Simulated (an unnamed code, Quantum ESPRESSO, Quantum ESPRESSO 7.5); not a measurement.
# Work-function anisotropy of Ag

Aim: the work function of the low-index faces of Ag, their order, and how far the functional matters.

Program: Quantum ESPRESSO 7.5. Level of theory: plane-wave DFT, PBE, GBRV ultrasoft pseudopotentials (geometry and cross-check by the unnamed code with PAW datasets; geometry under PBE). Results are calculated unless marked as measured.

The experiments to compare with:

For Ag (clean single-crystal faces), “Anisotropic work function of elemental crystals” (2019, arxiv:1902.07811) quotes earlier work: work function of (111) (clean (111) face) 4.53 eV; work function of (100) (clean (100) face) 4.36 eV; work function of (110) (clean (110) face) 4.1 eV.

## 1. Starting point

The cell holds 5 atoms: 5 Ag. Its edges and angles: a = 2.892 Å, b = 2.892 Å, c = 25.445 Å, α = 90.0°, β = 90.0°, γ = 60.0°. It derives from Ag. Vacuum lies along c.

## 2. Relaxation with the unnamed code of (111)

The geometry comes first, from a plane-wave PAW code, so that the later runs on this slab share one structure.

Contents of input.yaml:

```yaml
crystal:
  lattice:
    - [2.8920667351, 0.0, 0.0]
    - [1.4460333675, 2.504603262, 0.0]
    - [0.0, 0.0, 25.4454504039]
  atoms:
    - { symbol: Ag, position: [0.6666666667, 0.6666666667, 0.3143980505] }
    - { symbol: Ag, position: [0.0, 0.0, 0.4071990252] }
    - { symbol: Ag, position: [0.3333333333, 0.3333333333, 0.5] }
    - { symbol: Ag, position: [0.6666666667, 0.6666666667, 0.5928009748] }
    - { symbol: Ag, position: [0.0, 0.0, 0.6856019495] }
kpoints:
  mp_grid: { grid: [12, 12, 1] }
hamiltonian:
  xc: pbe
scf:
  occupations: { method: fermi_dirac, width: 0.1 }
  convergence: { dr2_threshold: 1.0e-08 }
efield:
  axis: 3
  dipole_correction: true
  ramp_position: 0.97
  ramp_width: 0.04
relax:
  f_tol: 0.01
  constraints: [{ sites: [2] }]
output:
  write_potential: true
  write_density: true
  volumetric_format: npy
```

Run with:

```
dft run input.yaml --threads 4 --pin off --max-ram 8192MiB --backend cpu --events-out ev --progress --plain --runs-dir out
```

Numbers of over 12 decimals in the logs are rounded to 6 here.

What it wrote:

```text
Engine: dft, aarch64-unknown-linux-gnu
Pseudopotentials: kind: paw
Pseudopotential: Ag, paw, valence charge 19, recommended cutoff 420 eV (normal), Ag.paw
Functional definition: PBE
  parameter kappa = 0.804
  parameter beta = 0.066725
  exchange = pbe_x(kappa = kappa, mu = beta*pi^2/3)
  correlation = pbe_c(beta = beta)
Crystal: 5 atoms, lattice volume = 184.314 Å³
Basis set: ecut = 420 eV, 3577 PW (Γ), exchange–correlation on 40×40×360 points (8 copies of the dense FFT grid, shifted against one another)
Bands: 57, of which v1, the nominal top of the filled ones, is band 48 counted from 1 (47 counted from 0)
Symmetry: 6 space group operations
k-points: 19 of 144 (time reversal used)
Non-local potential: Ag, projectors of the file, l = 0: 3, l = 1: 2, l = 2: 2, l = 3: 1
PAW form: soft (Blöchl's): semilocal exchange-correlation on the pseudo side does not see the compensation charge
PAW one-centre angular grid: Ag, 590 points (default); XC on 64 Gauss nodes
Initial density: superposition of atomic densities (neutral atoms: chi_scale 0, normalization atom), corrected by the library's trained network
Initial wavefunctions: pseudopotential atomic-orbital guess
Functional: x = pbe(κ = 0.804, μ = 0.219515), c = pbe(β = 0.066725)
SCF iter   1: F=—  HF=-37952.057164 eV  |F-HF|=—  |Δ(HF+E_count)|=         —  Δρ=1.32e-3  dr2=2.98e-2  ethr=1.77e-3  p=0.000 e·Å  D=1.58e-4 V/Å  ΔV_dip=-0.00 eV  dr2_dipole=8.74e-6  V_vac-E_F(+/−)=4.43/4.44 eV  ⟨swp⟩=7.8  Hψ=4394  notcnv=0  defer=20
efield: sawtooth ramp at fractional position 0.9700 (set: `efield.ramp_position`, or a place that a band, a saddle search or an elastic batch's reference lends), width 0.0400; the density the first Hamiltonian is built on has a dipole p = 0.000 e·Å; the dipole correction subtracts the counter field D = 1.58e-4 V/Å, which shifts the + side's vacuum level by -0.00 eV against the − side's; the planar-averaged density in the ramp window peaks in size at 7.0e-6 e/Å³
preconditioner: auto → LDOS  [metal: Δε(μ)=0.091 eV  Ē_g=9.451 eV  σ=0.100 eV  W_gap=0.22  n_scr=18 (ndim 8)  ℏωp=20.3 eV  f_vac=0.503  D(μ)=1.75/eV (n_scr^D=10)  β→1.0]
SCF iter   2: F=—  HF=-37952.061525 eV  |F-HF|=—  |Δ(HF+E_count)|=   4.36e-3  Δρ=9.68e-4  dr2=1.97e-3  ethr=3.13e-5  p=-0.000 e·Å  D=-6.26e-6 V/Å  ΔV_dip=0.00 eV  dr2_dipole=5.81e-8  V_vac-E_F(+/−)=4.48/4.48 eV  ⟨swp⟩=2.3  Hψ=2167  notcnv=0  defer=24
SCF iter   3: F=—  HF=-37952.061350 eV  |F-HF|=—  |Δ(HF+E_count)|=   1.74e-4  Δρ=7.85e-4  dr2=1.18e-3  ethr=2.07e-6  p=0.000 e·Å  D=8.50e-6 V/Å  ΔV_dip=-0.00 eV  dr2_dipole=1.20e-8  V_vac-E_F(+/−)=4.48/4.48 eV  ⟨swp⟩=2.4  Hψ=2071  notcnv=0  defer=24
SCF iter   4: F=—  HF=-37952.061078 eV  |F-HF|=—  |Δ(HF+E_count)|=   2.73e-4  Δρ=1.93e-4  dr2=1.11e-4  ethr=1.25e-6  p=0.000 e·Å  D=5.25e-6 V/Å  ΔV_dip=-0.00 eV  dr2_dipole=5.90e-9  V_vac-E_F(+/−)=4.48/4.48 eV  ⟨swp⟩=2.0  Hψ=1530  notcnv=0  defer=24
SCF iter   5: F=—  HF=-37952.061074 eV  |F-HF|=—  |Δ(HF+E_count)|=   3.53e-6  Δρ=5.93e-5  dr2=6.78e-6  ethr=1.17e-7  p=0.000 e·Å  D=2.08e-6 V/Å  ΔV_dip=-0.00 eV  dr2_dipole=1.52e-9  V_vac-E_F(+/−)=4.48/4.48 eV  ⟨swp⟩=2.1  Hψ=1620  notcnv=0  defer=24
SCF iter   6: F=—  HF=-37952.061116 eV  |F-HF|=—  |Δ(HF+E_count)|=   4.21e-5  Δρ=9.12e-6  dr2=1.96e-7  ethr=7.14e-9  p=0.000 e·Å  D=1.23e-6 V/Å  ΔV_dip=-0.00 eV  dr2_dipole=1.09e-10  V_vac-E_F(+/−)=4.48/4.48 eV  ⟨swp⟩=2.0  Hψ=1837  notcnv=0  defer=24
SCF iter   7: F=—  HF=-37952.061116 eV  |F-HF|=—  |Δ(HF+E_count)|=   6.23e-8  Δρ=2.94e-6  dr2=5.07e-8  ethr=2.07e-10  p=0.000 e·Å  D=1.17e-6 V/Å  ΔV_dip=-0.00 eV  dr2_dipole=9.92e-12  V_vac-E_F(+/−)=4.48/4.48 eV  ⟨swp⟩=2.2  Hψ=1677  notcnv=0  defer=24
SCF iter   8: F=-37952.061116 eV  HF=-37952.061116 eV  |F-HF|=1.62e-9  |Δ(HF+E_count)|=   1.08e-8  Δρ=1.23e-6  dr2=2.31e-9  ethr=1.05e-11  p=0.000 e·Å  D=1.18e-6 V/Å  ΔV_dip=-0.00 eV  dr2_dipole=1.89e-12  V_vac-E_F(+/−)=4.48/4.48 eV  ⟨swp⟩=7.2  Hψ=7000  notcnv=0
SCF 1 converged in 8 iterations: F = -37952.061116 eV  dr2 = 2.31e-9
  greatest PAW one-centre occupation: 1.000 electrons in one spin orbital (limit 2), on the Ag atom at site 2 (counted from 0), in its partial waves of l = 0
relax step   1: F+E_penalty+E_count = -37952.06111636 eV  Δ(F+E_penalty+E_count) = +0.000e0 eV  max|allowed force component| = 1.719e-1 eV/Å  Δτ_max = 0.0000 Å  (8 SCF iters, accepted)
Initial density: handed on by an earlier stage of this run
Initial wavefunctions: those handed on with the density
iter 1 solved again at ethr=4.47e-5 eV; its pass at ethr=3.10e-3 eV (dr2=4.25e-2 eV) is discarded
SCF iter   1: F=—  HF=-37952.085937 eV  |F-HF|=—  |Δ(HF+E_count)|=         —  Δρ=4.71e-3  dr2=3.82e-2  ethr=4.47e-5  p=0.000 e·Å  D=1.36e-7 V/Å  ΔV_dip=-0.00 eV  dr2_dipole=5.18e-10  V_vac-E_F(+/−)=4.49/4.49 eV  ⟨swp⟩=2.0  Hψ=4324  notcnv=0  defer=43
efield: sawtooth ramp at fractional position 0.9700 (set: `efield.ramp_position`, or a place that a band, a saddle search or an elastic batch's reference lends), width 0.0400; the density the first Hamiltonian is built on has a dipole p = 0.000 e·Å; the dipole correction subtracts the counter field D = 1.36e-7 V/Å, which shifts the + side's vacuum level by -0.00 eV against the − side's; the planar-averaged density in the ramp window peaks in size at 7.4e-7 e/Å³
preconditioner: auto → LDOS  [metal: Δε(μ)=0.101 eV  Ē_g=9.298 eV  σ=0.100 eV  W_gap=0.24  n_scr=18 (ndim 8)  ℏωp=20.3 eV  f_vac=0.492  D(μ)=1.82/eV (n_scr^D=10)  β→1.0]
SCF iter   2: F=—  HF=-37952.084638 eV  |F-HF|=—  |Δ(HF+E_count)|=   1.30e-3  Δρ=3.85e-3  dr2=6.80e-2  ethr=4.02e-5  p=0.000 e·Å  D=4.30e-5 V/Å  ΔV_dip=-0.00 eV  dr2_dipole=1.06e-6  V_vac-E_F(+/−)=4.47/4.47 eV  ⟨swp⟩=2.2  Hψ=1911  notcnv=0  defer=43
SCF iter   3: F=—  HF=-37952.073923 eV  |F-HF|=—  |Δ(HF+E_count)|=   1.07e-2  Δρ=6.48e-4  dr2=3.40e-3  ethr=4.02e-5  p=0.000 e·Å  D=1.34e-6 V/Å  ΔV_dip=-0.00 eV  dr2_dipole=1.28e-7  V_vac-E_F(+/−)=4.52/4.52 eV  ⟨swp⟩=2.1  Hψ=1627  notcnv=0  defer=43
SCF iter   4: F=—  HF=-37952.074131 eV  |F-HF|=—  |Δ(HF+E_count)|=   2.08e-4  Δρ=8.84e-4  dr2=1.36e-3  ethr=3.58e-6  p=0.000 e·Å  D=3.05e-5 V/Å  ΔV_dip=-0.00 eV  dr2_dipole=1.15e-9  V_vac-E_F(+/−)=4.53/4.53 eV  ⟨swp⟩=2.0  Hψ=1726  notcnv=0  defer=43
SCF iter   5: F=—  HF=-37952.073777 eV  |F-HF|=—  |Δ(HF+E_count)|=   3.54e-4  Δρ=6.91e-5  dr2=1.21e-5  ethr=1.43e-6  p=0.000 e·Å  D=3.49e-6 V/Å  ΔV_dip=-0.00 eV  dr2_dipole=1.91e-9  V_vac-E_F(+/−)=4.54/4.54 eV  ⟨swp⟩=2.0  Hψ=1743  notcnv=0  defer=43
SCF iter   6: F=—  HF=-37952.073784 eV  |F-HF|=—  |Δ(HF+E_count)|=   7.11e-6  Δρ=2.19e-5  dr2=8.17e-7  ethr=1.27e-8  p=0.000 e·Å  D=4.15e-6 V/Å  ΔV_dip=-0.00 eV  dr2_dipole=3.40e-11  V_vac-E_F(+/−)=4.54/4.54 eV  ⟨swp⟩=2.8  Hψ=1791  notcnv=0  defer=43
SCF iter   7: F=—  HF=-37952.073832 eV  |F-HF|=—  |Δ(HF+E_count)|=   4.80e-5  Δρ=6.16e-6  dr2=7.31e-8  ethr=8.60e-10  p=0.000 e·Å  D=1.57e-6 V/Å  ΔV_dip=-0.00 eV  dr2_dipole=8.06e-12  V_vac-E_F(+/−)=4.54/4.54 eV  ⟨swp⟩=2.0  Hψ=1713  notcnv=0  defer=44
SCF iter   8: F=-37952.073832 eV  HF=-37952.073832 eV  |F-HF|=5.01e-9  |Δ(HF+E_count)|=   8.03e-8  Δρ=2.38e-6  dr2=9.46e-9  ethr=1.05e-11  p=0.000 e·Å  D=1.36e-6 V/Å  ΔV_dip=-0.00 eV  dr2_dipole=1.21e-11  V_vac-E_F(+/−)=4.54/4.54 eV  ⟨swp⟩=9.2  Hψ=6928  notcnv=0
SCF 2 converged in 8 iterations: F = -37952.073832 eV  dr2 = 9.46e-9
relax step   2: F+E_penalty+E_count = -37952.07383181 eV  Δ(F+E_penalty+E_count) = -1.272e-2 eV  max|allowed force component| = 5.173e-2 eV/Å  Δτ_max = 0.1570 Å  (8 SCF iters, accepted)
SCF iter   1: F=—  HF=-37952.078532 eV  |F-HF|=—  |Δ(HF+E_count)|=         —  Δρ=1.65e-3  dr2=4.84e-3  ethr=4.68e-5  p=0.000 e·Å  D=2.89e-6 V/Å  ΔV_dip=-0.00 eV  dr2_dipole=4.44e-10  V_vac-E_F(+/−)=4.53/4.53 eV  ⟨swp⟩=4.8  Hψ=2751  notcnv=0  defer=41
efield: sawtooth ramp at fractional position 0.9700 (set: `efield.ramp_position`, or a place that a band, a saddle search or an elastic batch's reference lends), width 0.0400; the density the first Hamiltonian is built on has a dipole p = 0.000 e·Å; the dipole correction subtracts the counter field D = 2.89e-6 V/Å, which shifts the + side's vacuum level by -0.00 eV against the − side's; the planar-averaged density in the ramp window peaks in size at 3.1e-6 e/Å³
preconditioner: auto → LDOS  [metal: Δε(μ)=0.132 eV  Ē_g=9.327 eV  σ=0.100 eV  W_gap=0.31  n_scr=18 (ndim 8)  ℏωp=20.3 eV  f_vac=0.495  D(μ)=1.78/eV (n_scr^D=10)  β→1.0]
SCF iter   2: F=—  HF=-37952.078422 eV  |F-HF|=—  |Δ(HF+E_count)|=   1.10e-4  Δρ=1.49e-3  dr2=8.41e-3  ethr=5.09e-6  p=-0.000 e·Å  D=-1.49e-5 V/Å  ΔV_dip=0.00 eV  dr2_dipole=4.56e-7  V_vac-E_F(+/−)=4.55/4.55 eV  ⟨swp⟩=2.6  Hψ=2221  notcnv=0  defer=41
SCF iter   3: F=—  HF=-37952.076925 eV  |F-HF|=—  |Δ(HF+E_count)|=   1.50e-3  Δρ=2.60e-4  dr2=3.70e-4  ethr=5.09e-6  p=-0.000 e·Å  D=-5.24e-6 V/Å  ΔV_dip=0.00 eV  dr2_dipole=9.19e-8  V_vac-E_F(+/−)=4.53/4.53 eV  ⟨swp⟩=2.1  Hψ=1626  notcnv=0  defer=41
SCF iter   4: F=—  HF=-37952.076961 eV  |F-HF|=—  |Δ(HF+E_count)|=   3.59e-5  Δρ=3.40e-4  dr2=1.83e-4  ethr=3.89e-7  p=-0.000 e·Å  D=-3.45e-6 V/Å  ΔV_dip=0.00 eV  dr2_dipole=1.29e-9  V_vac-E_F(+/−)=4.52/4.52 eV  ⟨swp⟩=2.1  Hψ=1711  notcnv=0  defer=41
SCF iter   5: F=—  HF=-37952.076900 eV  |F-HF|=—  |Δ(HF+E_count)|=   6.02e-5  Δρ=2.20e-5  dr2=1.67e-6  ethr=1.93e-7  p=-0.000 e·Å  D=-3.51e-7 V/Å  ΔV_dip=0.00 eV  dr2_dipole=1.82e-9  V_vac-E_F(+/−)=4.52/4.52 eV  ⟨swp⟩=2.0  Hψ=1664  notcnv=0  defer=41
SCF iter   6: F=—  HF=-37952.077009 eV  |F-HF|=—  |Δ(HF+E_count)|=   1.08e-4  Δρ=7.13e-6  dr2=8.02e-8  ethr=1.75e-9  p=0.000 e·Å  D=7.12e-7 V/Å  ΔV_dip=-0.00 eV  dr2_dipole=5.23e-11  V_vac-E_F(+/−)=4.52/4.52 eV  ⟨swp⟩=2.2  Hψ=1640  notcnv=0  defer=41
SCF iter   7: F=—  HF=-37952.077009 eV  |F-HF|=—  |Δ(HF+E_count)|=   5.36e-8  Δρ=2.25e-6  dr2=1.10e-8  ethr=1.05e-11  p=0.000 e·Å  D=1.57e-6 V/Å  ΔV_dip=-0.00 eV  dr2_dipole=1.19e-11  V_vac-E_F(+/−)=4.52/4.52 eV  ⟨swp⟩=9.3  Hψ=7053  notcnv=0
SCF iter   8: F=-37952.077009 eV  HF=-37952.077009 eV  |F-HF|=9.82e-10  |Δ(HF+E_count)|=   1.67e-8  Δρ=8.15e-7  dr2=1.18e-9  ethr=1.05e-11  p=0.000 e·Å  D=1.42e-6 V/Å  ΔV_dip=-0.00 eV  dr2_dipole=6.84e-12  V_vac-E_F(+/−)=4.52/4.52 eV  ⟨swp⟩=8.4  Hψ=6342  notcnv=0
SCF 3 converged in 8 iterations: F = -37952.077009 eV  dr2 = 1.18e-9
relax step   3: F+E_penalty+E_count = -37952.07700869 eV  Δ(F+E_penalty+E_count) = -3.177e-3 eV  max|allowed force component| = 6.953e-3 eV/Å  Δτ_max = 0.0510 Å  (8 SCF iters, accepted)
NSCF: frozen V_eff on 19 k-points
the band table was solved once a step of the walk had ended and its energy, with any forces and stress, was formed, with the checks that follow a solve (5321 applications of the Hamiltonian). They found nothing against the state; the energy, forces and stress were not computed again (output.eigenvalues in the input reference)
WARN: The output density's exchange-correlation potential varies sharply where the density is thin. Do not read a vacuum level from v_tot or v_xc, or from such a field of the output density. On a cell that repeats whose density bears no net charge and no dipole along the vacuum's axis use v_es (v_loc + v_h of the components); under efield.dipole_correction with no amplitude use v_es + v_field, which holds any externa [...]
SCF converged after 8 iterations
Free energy (F): -37952.077009 eV
Harris-Foulkes:  -37952.077009 eV  (|F-HF|=9.82e-10)
Internal energy: -37952.017532 eV  (E = F + TS)
E sigma→0 (E₀):  -37952.047271 eV
Entropy (-TS):   -0.059476 eV (-11.895 meV/atom)
Fermi energy:    5.613661 eV
Dipole field:    D = -0.000002 V/Å  (p = -0.000002 e·Å, saw-weighted, corrected)
Work function:   Φ+ = 4.5204 eV   Φ− = 4.5203 eV
Levels:          The Fermi level and band energies are counted from a zero that moves with the ramp; work functions are not
--- Per-component energies (eV) ---
  E_band       = -2269.943141
  E_kinetic    = 2636.011745
  E_local      = -147241.059930  (includes V_loc(G=0)·N_el)
  E_nonlocal   = 400.805932
  E_hartree    = 72583.107377
  E_xc         = -922.933160
  E_vxc        = -1172.450654  (∫ρ·V_xc dr)
  E_paw        = -19511.081855  (= ΣΔE_a)
  E_vpaw       = -2059.461447  (= ΣTr[D̂ρ^β])
  E_aug_tail   = 0.001632  (compensation charges beyond the density's cutoff)
  E_efield     = 0.000000  (sawtooth field / dipole correction)
  E_vefield    = 0.000054  (∫n·V_field dr)
  E_ewald      = 54103.130725
  E_smearing   = -0.059476  (= −TS)
  E_closure    = -0.000000  (closes the sum)
  Σ components = -37952.077009   (vs F -37952.077009, Δ=0.00e0)
--- Forces (eV/Å), atoms counted from 1 ---
  atom   1  Ag     0.00000000    -0.00000000     0.00215132
  atom   2  Ag    -0.00000000     0.00000000    -0.00695305
  atom   3  Ag    -0.00000000     0.00000000    -0.00000439
  atom   4  Ag     0.00000000    -0.00000000     0.00695305
  atom   5  Ag    -0.00000000     0.00000000    -0.00214378
  max |Σ_I F_I| component: 3.16e-6 eV/Å
--- Band table (eV; the first three rows and the last of 19) ---
  k-point 0: bands = [... 44 lower, 2.4683, 2.4683, 2.6319, 2.6319, 2.8448, 4.8740, 5.7433, 9.5216, ... 5 higher]
  k-point 1: bands = [... 44 lower, 2.3222, 2.4598, 2.4680, 2.6376, 3.3484, 5.1600, 6.1498, 9.6516, ... 5 higher]
  k-point 2: bands = [... 44 lower, 2.2347, 2.4647, 2.6513, 2.7569, 4.0311, 5.8475, 7.1433, 10.0421, ... 5 higher]
  k-point 18: bands = [... 44 lower, 2.5724, 9.0347, 9.0347, 9.1571, 9.5984, 9.7909, 9.7909, 10.6535, ... 5 higher]
--- Relaxed structure (3 steps of the walk, 3 accepted, 0 SCFs on fresh bases) ---
  F+E_penalty+E_count = -37952.07700869 eV   max|allowed force component| = 6.953e-3 eV/Å
  atoms:
    - { symbol: Ag, position: [0.666667, 0.666667, 0.310231] }
    - { symbol: Ag, position: [-1.2728381320491974e-18, 5.70254999450764e-19, 0.405682] }
    - { symbol: Ag, position: [0.333333, 0.333333, 0.5] }
    - { symbol: Ag, position: [0.666667, 0.666667, 0.594318] }
    - { symbol: Ag, position: [3.496586270492286e-18, -1.5665352502827583e-18, 0.689769] }
```

Run time: 12 s. Hardware: 4 threads of Arm Neoverse V2, shared host; peak memory 0.57 GiB.

Relaxation path:

```csv
step,energy less that of the first step (eV),largest force component (eV/Å)
1,0.0000,0.1719
2,-0.0127,0.0517
3,-0.0159,0.0070
```

The atoms that moved most (Å):

```csv
atom,dx,dy,dz,length
Ag1,0.000,0.000,-0.106,0.106
Ag5,0.000,0.000,0.106,0.106
Ag2,0.000,0.000,-0.039,0.039
Ag4,0.000,0.000,0.039,0.039
```

Final coordinates:

```cif
data_structure
_symmetry_space_group_name_H-M 'P 1'
_symmetry_Int_Tables_number 1
_cell_length_a 2.8921
_cell_length_b 2.8921
_cell_length_c 25.4455
_cell_angle_alpha 90.000
_cell_angle_beta 90.000
_cell_angle_gamma 60.000
_cell_volume 184.31
loop_
_atom_site_label
_atom_site_type_symbol
_atom_site_fract_x
_atom_site_fract_y
_atom_site_fract_z
_atom_site_occupancy
Ag1 Ag 0.66667 0.66667 0.31023 1
Ag2 Ag 0.00000 0.00000 0.40568 1
Ag3 Ag 0.33333 0.33333 0.50000 1
Ag4 Ag 0.66667 0.66667 0.59432 1
Ag5 Ag 0.00000 0.00000 0.68977 1
```

The relaxation lowers the energy by 3 meV an atom. Held were the atoms numbered 3; the forces quoted are those on the free ones.

This step gave:

- free energy: -37952.0770 eV
- energy at zero smearing: -37952.0473 eV
- smearing term TS: 0.05948 eV
- Fermi energy: 5.614 eV
- symmetry operations: 6
- work function of the upper face: 4.520 eV
- work function of the lower face: 4.520 eV
- dipole along the normal: -2.29e-6 e·Å

[end of part 1 of 6]

[Logs are printed without paths, hosts, clocks, repeated set-up lines and the standing remarks that a program may print on its own settings, such as how far it seeks lower states.]

[Hosts, paths, dates, database ids (printed as entryN), source tags and the programs' standing remarks are cut or masked in the printed files.]

[Maps of the electrostatic potential energy from the unnamed code leave out the sawtooth potential of an applied field or a dipole correction, so their vacuum need not be flat; planar profiles and work functions include it.]
